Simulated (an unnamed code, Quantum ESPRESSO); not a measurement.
# HoP (Fm-3m): electron-phonon coupling, part 3 of 4

Wanted: the coupling constant λ of HoP (Fm-3m) at ambient pressure.

Quantum ESPRESSO 7.5; DFT PBEsol, scalar-relativistic, plane waves, PseudoDojo norm-conserving, 4f in core pseudopotentials.

So far. Step 7 (Phonons on a q mesh): The acoustic modes at Γ come out as far as 5.3 cm⁻¹ from zero, where they should vanish, a small numerical error. Step 9 (Dispersion): All branches are real along the path. The relaxed cell has a = 5.549 Å (conventional setting).

## Step 10: Density of states

Sums over the zone need many more wavevectors than were solved, so the interpolation is sampled on a dense mesh.

matdyn.in reads:

```
 &input
    asr='crystal',
    flfrc='x.fc',
    dos=.true.,
    fldos='x.dos',
    nk1=14,
    nk2=14,
    nk3=14,
    deltaE=1.0,
    la2F=.true.,
 /
```

Started as:

```sh
$ matdyn.x -in matdyn.in > matdyn.out
```

Numbers of over 12 decimals in the logs are rounded to 6 here.

The log of the run:

```text
[banner, memory and clock lines left out]
Program MATDYN v.7.5

 mass for atomic type   1 not given; uses mass from file x.fc
 mass for atomic type   2 not given; uses mass from file x.fc
 Norm of the difference between old and new effective charges:    0.000000

 Norm of the difference between old and new force-constants:   4.51559e-05

     Message from routine matdyn:
     Z* not found in file x.fc, TO-LO splitting at q=0 will be absent!
 Norm of the difference between old and new effective charges:    0.000000

 Norm of the difference between old and new force-constants:   0.000108666

 Norm of the difference between old and new effective charges:    0.000000

 Norm of the difference between old and new force-constants:   0.000228832

 Norm of the difference between old and new effective charges:    0.000000

 Norm of the difference between old and new force-constants:   0.00036397

 Norm of the difference between old and new effective charges:    0.000000

 Norm of the difference between old and new force-constants:   0.000494717

 Norm of the difference between old and new effective charges:    0.000000

 Norm of the difference between old and new force-constants:   0.000810145

 Norm of the difference between old and new effective charges:    0.000000

 Norm of the difference between old and new force-constants:   0.00133452

 Norm of the difference between old and new effective charges:    0.000000

 Norm of the difference between old and new force-constants:   0.00196401

 Norm of the difference between old and new effective charges:    0.000000

 Norm of the difference between old and new force-constants:   0.00261543

 Norm of the difference between old and new effective charges:    0.000000

 Norm of the difference between old and new force-constants:   0.00325382

 Norm of the difference between old and new effective charges:    0.000000

 Norm of the difference between old and new force-constants:   0.00387174

Note: The following floating-point exceptions are signalling: IEEE_UNDERFLOW_FLAG
```

Read from the output:

| Property | Result |
| --- | --- |
| share of modes beyond 3i cm⁻¹ on the dense interpolated mesh | 0 |
| zero-point energy per atom | 35.75 meV |
| heat capacity at 300 K | 22.96 J/(mol atoms K) |
| vibrational entropy at 300 K | 31.20 J/(mol atoms K) |

The phonon density of states has structure finer than the step of the table below, so its rows give means over 10 cm⁻¹, whole bins alone (the curve runs from 0 to 320 cm⁻¹). Peaks (cm⁻¹: height): total 110.0: 0.129, 132.0: 0.0362, 268.0: 0.123, 306.0: 0.0452; Ho 110.0: 0.127, 132.0: 0.0354; P 268.0: 0.119, 306.0: 0.0442.

Tetrahedra. Phonon density of states against wavenumber; means over each step; values in 1/cm⁻¹/cell:

```tsv
wavenumber (cm⁻¹)	total	Ho	P
10	3.9e-5	3.5e-5	6.0e-6
20	2.4e-4	2.0e-4	3.6e-5
30	9.7e-4	8.3e-4	1.4e-4
40	0.00210	0.00181	2.9e-4
50	0.00411	0.00359	5.2e-4
60	0.00740	0.00656	8.5e-4
70	0.0125	0.0112	0.00125
80	0.0203	0.0186	0.00170
90	0.0361	0.0337	0.00241
100	0.0622	0.0593	0.00281
110	0.0645	0.0629	0.00160
120	0.0151	0.0145	5.7e-4
130	0.0308	0.0301	6.8e-4
140	0.0281	0.0276	5.4e-4
150	0.0127	0.0124	2.1e-4
160	0.00244	0.00241	2.8e-5
170	0	0	0
180	0	0	0
190	0	0	0
200	0	0	0
210	0	0	0
220	0	0	0
230	0	0	0
240	0	0	0
250	0.00756	9.4e-4	0.00662
260	0.0664	0.00471	0.0617
270	0.0909	0.00337	0.0875
280	0.0379	0.00191	0.0360
290	0.0209	8.1e-4	0.0201
300	0.0377	9.9e-4	0.0367
310	0.0328	7.8e-4	0.0320
```

Harmonic thermodynamic functions per atom, summed over the density of states scaled to three modes an atom; melting is ignored. Thermodynamic functions:

```tsv
T (K)	F_vib (meV/atom)	S (J/mol-atom/K)	C_V (J/mol-atom/K)
0	35.75	0	0
50	35.33	2.96	6.442
100	32.01	9.944	14.06
200	14.99	22.27	20.87
300	-12.95	31.2	22.96
400	-48.93	37.93	23.79
500	-91.11	43.29	24.19
600	-138.3	47.72	24.42
700	-189.8	51.49	24.55
800	-244.9	54.78	24.64
900	-303.2	57.69	24.7
1000	-364.4	60.29	24.75
```

At 300 K the heat capacity has reached 92 % of the Dulong-Petit value.

## Step 11: A second program

A second program on the same cell, potentials, cutoff and meshes tests the implementation of the phonon response, not its convergence. Its couplings are summed in its own way. Its k mesh is centred on Γ.

This step: DFT PBEsol, scalar-relativistic, plane waves, norm-conserving pseudopotentials, 4f in core (unnamed code).

input.yaml reads:

```yaml
crystal:
  lattice:
    - [-2.774306495, 0.0, 2.774306495]
    - [0.0, 2.774306495, 2.774306495]
    - [-2.774306495, 2.774306495, 0.0]
  atoms:
    - { symbol: Ho, position: [0.0, 0.0, 0.0] }
    - { symbol: P, position: [0.5, 0.5, 0.5] }
kpoints:
  mp_grid: { grid: [12, 12, 12] }
hamiltonian:
  xc: pbesol
  pseudopotentials:
    kind: nc
    paw: { Ho: "pseudopotentials/pbe/nc/lanthanide_3plus/Ho.nc.paw" }
    accuracy: standard
scf:
  occupations: { method: gaussian, width: 0.27211 }
output:
  eigenvalues: true
basis:
  ecutwfc: 571.439
phonons:
  method: dfpt
  qmesh: [4, 4, 4]
  temperatures: { t_max: 1000, t_step: 50 }
  qpath:
    path:
      - [[0.0, 0.0, 0.0], [0.0, 0.5, 0.5], [0.0, 0.625, 0.375]]
      - [[-0.375, 0.375, 0.0], [0.0, 0.0, 0.0], [0.0, 0.5, 0.0], [-0.25, 0.5, 0.25], [0.0, 0.5, 0.5]]
    npoints: 12
  electrical_resistivity: { temperatures: [77, 300], mesh: [24, 24, 24] }
```

Started as:

```sh
$ dft run input.yaml --threads 4 --pin off --max-ram 8192MiB --backend cpu --events-out ev --progress --plain --runs-dir out
```

The log of the run:

```text
Warning: basis.ecutwfc = 571.439 eV is below the records' recommended 680.284656 eV, and the density's cutoff is lower with it unless basis.ecutrho_ratio is high enough to keep the records' density cutoff: compare with a run at a higher cutoff
Warning: <dir> the record states the generating functional pbe (its physics header spells it `PBE`), which answers neither for hamiltonian.xc's functional nor for the pbesol family's — results may be inconsistent (PPs are generated against a specific XC)
Engine: dft, aarch64-unknown-linux-gnu
Pseudopotentials: kind: nc
Pseudopotential: Ho, nc, valence charge 11, recommended cutoff 680.284656 eV (normal), <dir>
Pseudopotential: P, nc, valence charge 5, recommended cutoff 598.650497 eV (normal), P.nc.paw (PseudoDojo's, or run here from an input of PseudoDojo's; its table is named by hamiltonian.pseudopotentials.accuracy)
Functional definition: PBEsol
  exchange = pbesol_x
  correlation = pbesol_c
Crystal: 2 atoms, lattice volume = 42.706 Å³
Basis set: ecut = 571.439 eV, 1363 PW (Γ), exchange–correlation on 64×64×64 points (8 copies of the dense FFT grid, shifted against one another)
Bands: 12, of which v1, the nominal top of the filled ones, is band 8 counted from 1 (7 counted from 0)
Symmetry: 48 space group operations
k-points: 72 of 1728
Non-local potential: Ho, projectors of the file, l = 0: 2, l = 1: 2, l = 2: 2, l = 3: 1
Non-local potential: P, projectors of the file, l = 0: 2, l = 1: 2, l = 2: 2
Initial density: superposition of atomic densities (chi_scale 0.1, normalization cell, long waves kept (reshape's long-wave potential 0.00 eV rms))
Initial wavefunctions: pseudopotential atomic-orbital guess
Functional: x = pbesol(κ = 0.804, μ = 0.123457), c = pbesol(β = 0.046)
SCF iter   1: F=—  HF=-1390.304080 eV  |F-HF|=—  |Δ(HF+E_count)|=         —  Δρ=2.50e-2  dr2=3.27e-1  ethr=3.10e-3  ⟨swp⟩=5.4  Hψ=5125  notcnv=0
preconditioner: auto → Kerker (q_TF=auto, 2.316 Å⁻¹)  [metal: Δε(μ)=0.106 eV  Ē_g=8.089 eV  σ=0.272 eV  W_gap=0.21  n_scr=14 (ndim 8)  ℏωp=16.1 eV  f_vac=0.000  D(μ)=0.20/eV (n_scr^D=0)]
SCF iter   2: F=—  HF=-1390.264020 eV  |F-HF|=—  |Δ(HF+E_count)|=   4.01e-2  Δρ=1.47e-2  dr2=9.41e-2  ethr=2.04e-3  ⟨swp⟩=1.2  Hψ=1469  notcnv=0
SCF iter   3: F=—  HF=-1390.253445 eV  |F-HF|=—  |Δ(HF+E_count)|=   1.06e-2  Δρ=2.79e-3  dr2=3.93e-3  ethr=5.88e-4  ⟨swp⟩=2.4  Hψ=1234  notcnv=0
SCF iter   4: F=—  HF=-1390.253564 eV  |F-HF|=—  |Δ(HF+E_count)|=   1.19e-4  Δρ=5.21e-4  dr2=1.19e-4  ethr=2.45e-5  ⟨swp⟩=2.3  Hψ=1198  notcnv=0
SCF iter   5: F=—  HF=-1390.253581 eV  |F-HF|=—  |Δ(HF+E_count)|=   1.75e-5  Δρ=7.67e-5  dr2=1.56e-6  ethr=7.42e-7  ⟨swp⟩=2.6  Hψ=1458  notcnv=0
SCF iter   6: F=—  HF=-1390.253582 eV  |F-HF|=—  |Δ(HF+E_count)|=   9.23e-7  Δρ=1.23e-5  dr2=5.97e-8  ethr=9.78e-9  ⟨swp⟩=2.5  Hψ=1457  notcnv=0
SCF iter   7: F=—  HF=-1390.253582 eV  |F-HF|=—  |Δ(HF+E_count)|=   6.10e-9  Δρ=1.38e-6  dr2=1.06e-9  ethr=3.73e-10  ⟨swp⟩=2.3  Hψ=1320  notcnv=0
SCF iter   8: F=—  HF=-1390.253582 eV  |F-HF|=—  |Δ(HF+E_count)|=  1.80e-10  Δρ=2.22e-7  dr2=3.26e-11  ethr=6.60e-12  ⟨swp⟩=2.2  Hψ=1410  notcnv=0
SCF iter   9: F=-1390.253582 eV  HF=-1390.253582 eV  |F-HF|=1.14e-12  |Δ(HF+E_count)|=  4.77e-12  Δρ=4.54e-8  dr2=1.48e-12  ethr=1.00e-12  ⟨swp⟩=7.9  Hψ=4884  notcnv=0
SCF 1 converged in 9 iterations: F = -1390.253582 eV  dr2 = 1.48e-12
Initial density: read from a saved state, or passed on in memory by an earlier SCF of this step, an earlier step, the calling program or the single point that the run made first
iter 1 solved again at ethr=3.87e-6 eV; its pass at ethr=3.10e-3 eV (dr2=6.20e-4 eV) is discarded
[...]
eigensolver tolerance schedule: the retry pair's looser diagonalisation over-reported the residual by 58377.82 of it (diagonalisation noise at an unbounded share of the residual, at the tolerance the schedule requests for it); recorded, not acted on — ethr = c·dr2/N_el stays at c = 1.0e-1
preconditioner: auto → Kerker (q_TF=auto, 2.316 Å⁻¹)  [metal: Δε(μ)=0.188 eV  Ē_g=7.922 eV  σ=0.272 eV  W_gap=0.36  n_scr=14 (ndim 8)  ℏωp=16.1 eV  f_vac=0.000  D(μ)=0.24/eV (n_scr^D=0)]
[...]
SCF iter   8: F=-1390.253582 eV  HF=-1390.253582 eV  |F-HF|=7.50e-12  |Δ(HF+E_count)|=  6.59e-12  Δρ=1.16e-7  dr2=9.12e-12  ethr=1.00e-12  ⟨swp⟩=2.3  Hψ=2666  notcnv=0
SCF 2 converged in 8 iterations: F = -1390.253582 eV  dr2 = 9.12e-12
phonons: the bands overlap, so this run is a metal and interpolates without the dipole-dipole term. If the crystal is really an insulator or semiconductor, its LO-TO splitting is missing
NSCF: frozen V_eff on 72 k-points
NSCF: frozen V_eff on 163 k-points
DFPT response loops at q = (0, 0, 0) (fractional): preconditioner auto → Kerker (q_TF=auto, 2.316 Å⁻¹) (partly filled bands, converged f_vac=0.000); β = 1.00, the filter's whole step (`scf.mixing.beta` (0.50) is not read by the response loops under this deck's `scf.mixing.preconditioner`; to damp them name `kerker` or `kerker_dos`, under which they read `scf.mixing.beta`, and type it under 1.00, their step now; both keys bind the ground state too); Broyden in place of MSR1
NSCF: frozen V_eff on 1872 k-points
DFPT response loops at q = (0, 0, 0.25) (fractional): mixed as the last ones told, above
NSCF: frozen V_eff on 952 k-points
DFPT response loops at q = (0, 0, -0.5) (fractional): mixed as the last ones told, above
NSCF: frozen V_eff on 1020 k-points
DFPT response loops at q = (0, 0.25, 0.25) (fractional): mixed as the last ones told, above
NSCF: frozen V_eff on 3456 k-points
DFPT response loops at q = (0, 0.25, -0.5) (fractional): mixed as the last ones told, above
NSCF: frozen V_eff on 1872 k-points
DFPT response loops at q = (0, 0.25, -0.25) (fractional): mixed as the last ones told, above
NSCF: frozen V_eff on 560 k-points
DFPT response loops at q = (0, -0.5, -0.5) (fractional): mixed as the last ones told, above
NSCF: frozen V_eff on 1020 k-points
DFPT response loops at q = (0.25, -0.5, -0.25) (fractional): mixed as the last ones told, above
SCF iter   1: F=—  HF=-1390.304080 eV  |F-HF|=—  |Δ(HF+E_count)|=         —  Δρ=2.50e-2  dr2=3.27e-1  ethr=3.10e-3  ⟨swp⟩=5.4  Hψ=5125  notcnv=0
SCF iter   2: F=—  HF=-1390.264020 eV  |F-HF|=—  |Δ(HF+E_count)|=   4.01e-2  Δρ=1.47e-2  dr2=9.41e-2  ethr=2.04e-3  ⟨swp⟩=1.2  Hψ=1469  notcnv=0
SCF iter   3: F=—  HF=-1390.253445 eV  |F-HF|=—  |Δ(HF+E_count)|=   1.06e-2  Δρ=2.79e-3  dr2=3.93e-3  ethr=5.88e-4  ⟨swp⟩=2.4  Hψ=1234  notcnv=0
SCF iter   4: F=—  HF=-1390.253564 eV  |F-HF|=—  |Δ(HF+E_count)|=   1.19e-4  Δρ=5.21e-4  dr2=1.19e-4  ethr=2.45e-5  ⟨swp⟩=2.3  Hψ=1198  notcnv=0
SCF iter   5: F=—  HF=-1390.253581 eV  |F-HF|=—  |Δ(HF+E_count)|=   1.75e-5  Δρ=7.67e-5  dr2=1.56e-6  ethr=7.42e-7  ⟨swp⟩=2.6  Hψ=1458  notcnv=0
SCF iter   6: F=—  HF=-1390.253582 eV  |F-HF|=—  |Δ(HF+E_count)|=   9.23e-7  Δρ=1.23e-5  dr2=5.97e-8  ethr=9.78e-9  ⟨swp⟩=2.5  Hψ=1457  notcnv=0
SCF iter   7: F=—  HF=-1390.253582 eV  |F-HF|=—  |Δ(HF+E_count)|=   6.10e-9  Δρ=1.38e-6  dr2=1.06e-9  ethr=3.73e-10  ⟨swp⟩=2.3  Hψ=1320  notcnv=0
SCF iter   8: F=—  HF=-1390.253582 eV  |F-HF|=—  |Δ(HF+E_count)|=  1.80e-10  Δρ=2.22e-7  dr2=3.26e-11  ethr=6.60e-12  ⟨swp⟩=2.2  Hψ=1410  notcnv=0
SCF iter   9: F=-1390.253582 eV  HF=-1390.253582 eV  |F-HF|=9.09e-13  |Δ(HF+E_count)|=  4.77e-12  Δρ=4.50e-8  dr2=1.46e-12  ethr=1.00e-12  ⟨swp⟩=3.3  Hψ=2193  notcnv=0
SCF 3 converged in 9 iterations: F = -1390.253582 eV  dr2 = 1.46e-12
NSCF: frozen V_eff on 72 k-points
NSCF: frozen V_eff on 72 k-points
[...]
SCF converged after 9 iterations
Free energy (F): -1390.253582 eV
Harris-Foulkes:  -1390.253582 eV  (|F-HF|=1.14e-12)
Internal energy: -1390.244659 eV  (E = F + TS)
E sigma→0 (E₀):  -1390.249120 eV
Entropy (-TS):   -0.008923 eV (-4.462 meV/atom)
Fermi energy:    10.220418 eV
--- Per-component energies (eV) ---
  E_band       = -102.948119
  E_kinetic    = 365.050088
  E_local      = -591.647787  (includes V_loc(G=0)·N_el)
  E_nonlocal   = 43.173343
  E_hartree    = 173.566073
  E_xc         = -356.250151
  E_vxc        = -266.655911  (∫ρ·V_xc dr)
  E_ewald      = -1024.136223
  E_smearing   = -0.008923  (= −TS)
  E_closure    = -0.000000  (closes the sum)
  Σ components = -1390.253582   (vs F -1390.253582, Δ=0.00e0)
--- Band table (eV; the first three rows and the last of 72) ---
  k-point 0: bands = [... 4 lower, -0.5128, 10.8085, 10.8085, 10.8085, 11.7427, 11.7427, 11.7427, 12.6138]
  k-point 1: bands = [... 4 lower, -0.4086, 10.0669, 10.3175, 10.3175, 11.9336, 11.9336, 12.0666, 13.1920]
  k-point 2: bands = [... 4 lower, -0.1103, 8.8675, 9.5731, 9.5731, 12.3280, 12.3280, 12.3490, 14.3632]
  k-point 71: bands = [... 4 lower, 1.1005, 7.7512, 7.9154, 7.9154, 13.3925, 13.3925, 14.3728, 16.0164]
--- Phonons (Γ-DFPT): 2 representative perturbations + reference (Σ response iterations 7) ---
  ASR residual: 2.797e-5 → 0.000e0 eV/Å²; symmetrization residual: 2.270e-8 eV/Å²
  ASR residual per site (eV/Å²): 2.27e-5 2.80e-5
  Γ frequencies (cm⁻¹): 0.00 0.00 0.00 246.52 246.52 246.52
--- Phonons (arbitrary-q DFPT): 8 irreducible q on the 4×4×4 mesh ---
  q = [0.0000, 0.0000, 0.0000] (star 1, of the zone-centre solve; hermiticity 7.79e-9, symmetrization 1.17e-14): -0.00 0.00 0.00 246.52 246.52 246.52
  q = [0.0000, 0.0000, 0.2500] (star 8, 2 solved perturbations on 936 of 1728 k-point pairs; hermiticity 1.55e-10, symmetrization 7.13e-14, the responses' own estimated error 1.5e-7 eV/Å²): 76.34 76.34 108.78 257.90 257.90 306.51
  q = [0.0000, 0.0000, -0.5000] (star 4, 2 solved perturbations on 476 of 1728 k-point pairs; hermiticity 1.44e-9, symmetrization 7.22e-10, the responses' own estimated error 1.4e-7 eV/Å²): 106.42 106.42 162.70 265.53 265.53 317.59
  q = [0.0000, 0.2500, 0.2500] (star 6, 4 solved perturbations in 1608 linear systems a pass and spin channel, the states on 510 of 1728 k-point pairs; hermiticity 3.21e-10, symmetrization 4.01e-14, the responses' own estimated error 1.4e-7 eV/Å²): 63.18 63.18 121.18 257.47 257.47 296.63
  q = [0.0000, 0.2500, -0.5000] (star 24, 4 solved perturbations in 5328 linear systems a pass and spin channel, the states on 1728 of 1728 k-point pairs; hermiticity 5.92e-10, symmetrization 2.62e-10, the responses' own estimated error 1.4e-7 eV/Å²): 100.22 108.47 132.91 262.28 278.04 301.23
  q = [0.0000, 0.2500, -0.2500] (star 12, 4 solved perturbations in 2892 linear systems a pass and spin channel, the states on 936 of 1728 k-point pairs; hermiticity 1.11e-10, symmetrization 4.03e-14, the responses' own estimated error 1.4e-7 eV/Å²): 85.79 106.48 143.76 268.48 275.35 307.26
  q = [0.0000, -0.5000, -0.5000] (star 3, 4 solved perturbations in 886 linear systems a pass and spin channel, the states on 280 of 1728 k-point pairs; hermiticity 7.66e-10, symmetrization 1.58e-10, the responses' own estimated error 1.4e-7 eV/Å²): 90.18 90.18 113.74 253.45 253.45 289.46
  q = [0.2500, -0.5000, -0.2500] (star 6, 4 solved perturbations in 1544 linear systems a pass and spin channel, the states on 510 of 1728 k-point pairs; hermiticity 3.17e-11, symmetrization 1.56e-11, the responses' own estimated error 1.6e-7 eV/Å²): 103.41 103.41 130.32 280.69 280.69 290.09
  sum rule: each row above includes the acoustic sum rule's correction from the zone centre's row sums; it moved no ω² by more than (0.50 cm⁻¹)²
  mesh force constants: q→R imaginary residual 3.37e-18; ASR residual 2.797e-5 → 0.000e0 eV/Å²; symmetrization residual 1.421e-14 eV/Å²
  interpolated dispersion: 74 rows × 6 modes
  density of states and harmonic sums: on the 20×20×20 q-mesh, interpolated from the force constants of a 4×4×4 supercell (no non-analytic term)
  largest difference from the sums on the solved wave vectors: F 1.25e-2 eV, S 1.65e-5 and C_V 4.01e-6 eV/K
  zero-point energy: 0.071473 eV/cell   skipped modes (ω ≤ 0): 3   left out of the sums: 6.25e-5 of the cell's modes: C_V's classical limit lies that fraction below 3 k_B per atom; for a crystal, a wire or a layer, F and S can be off by more, and a phonons.interpolated_qmesh denser along its periods is the remedy for the sampling
--- Electrical resistivity: potentials and phonons of a 4×4×4 supercell ---
  scattering by harmonic phonons alone, with no dipole-dipole term; scattering by other electrons, impurities, surfaces and spin disorder is left out, and so is spin–orbit coupling
  the resistivity is that of a variational response, whose dependence on the energy is improved iteratively
  at the Fermi level of each mesh (of a tensor a third of its trace):
           mesh   spin    states/(eV spin)  plasma energy (eV)         λ      λ_tr    ħω_log (meV)
       24×24×24                     0.1155              2.7507    0.1168    0.1273          25.453
       12×12×12                     0.1059              2.5418    0.1063    0.1144          25.755
          6×6×6                     0.1482              2.1290    0.1332    0.1377          27.329
  resistivity on the deck's mesh, µΩ·cm:
     T (K)       trace/3  mesh converged            xx            yy            zz    lowest order   relaxation time
     77.00      1.2196e0              no      1.2196e0      1.2196e0      1.2196e0        1.6142e0          1.1875e0
    300.00      1.7607e1              no      1.7606e1      1.7607e1      1.7607e1        1.8169e1          1.6575e1
  mean free path at 77 K (of a tensor a third of its trace): 481 nm by what each carries, 397 by the Fermi surface alone
  Hall coefficient in a weak field at 77 K (a third of the trace): 1.547e-9 m³/C (as a tensor it moves by 2.8 % between the two finest meshes); by each state's relaxation time: 7.893e-10 m³/C; by a constant relaxation time: -7.851e-10 m³/C
  mean free path at 300 K (of a tensor a third of its trace): 29.3 nm by what each carries, 27.5 by the Fermi surface alone
  Hall coefficient in a weak field at 300 K (a third of the trace): 3.499e-10 m³/C (as a tensor it moves by 2.2 % between the two finest meshes); by each state's relaxation time: 6.512e-11 m³/C; by a constant relaxation time: -7.590e-10 m³/C
  the resistivity times a path that all electrons share, by the Fermi surface of the deck's mesh alone (a third of the trace): 4.844e-15 Ω·m²
  not converged in the mesh (λ; λ_tr; the resistivity at 77 K by 5.65 %; the resistivity at 300 K by 5.95 %): between neighbouring meshes, the two finest first, λ moves by 9.04 % and 25.37 %, λ_tr by 10.16 % and 20.35 % and the resistivity by up to 5.95 % and 66.16 %; an estimate, no bound, puts it up to 4.8e-8 % above the Boltzmann equation's exact value after up to 4 iterations (at most 30 are made, fewer where the estimate is under 1.0e-6 % of each spin channel's own resistivity)
  vibrations of 64 cells: unjudged by the run; compare a larger repeat
  the changes of the potential over all sites missed a rigid shift's by 0.00 % (the site terms' by 0.00 %)
  at the force constants' own smearing the fine mesh and the k-points of their solves give squared frequencies that differ by 0.4 % of the larger at the most, at (0, 0, 0)
```

The job ended after 6.2 min (4 threads; peak memory 4.5 GiB).

Read from the output:

```
sum-rule residual before enforcement                               : 2.80e-5 eV/Å²
mean frequency                                                     : 192.2 cm⁻¹
logarithmic mean frequency                                         : 168.8 cm⁻¹
electron-phonon coupling constant                                  : 0.1168
logarithmic mean frequency weighted by the coupling                : 295.4 K
highest optical zone-centre mode (no LO-TO term)                   : 246.5 cm⁻¹
lowest optical zone-centre mode                                    : 246.5 cm⁻¹
lowest mode on the q mesh (acoustic ones at the zone centre apart) : 63.18 cm⁻¹
zero-point energy per atom                                         : 35.74 meV
vibrational entropy at 300 K                                       : 31.24 J/(mol atoms K)
```

(Part 3 of 4 ends here.)

[Host names and launcher messages were left out of these logs when they were recorded.]

[Logs are printed without paths, hosts, clocks, repeated set-up lines and the standing remarks that a program may print on its own settings, such as how far it seeks lower states.]

[Hosts, paths, dates, database ids (printed as entryN), source tags and the programs' standing remarks are cut or masked in the printed files.]
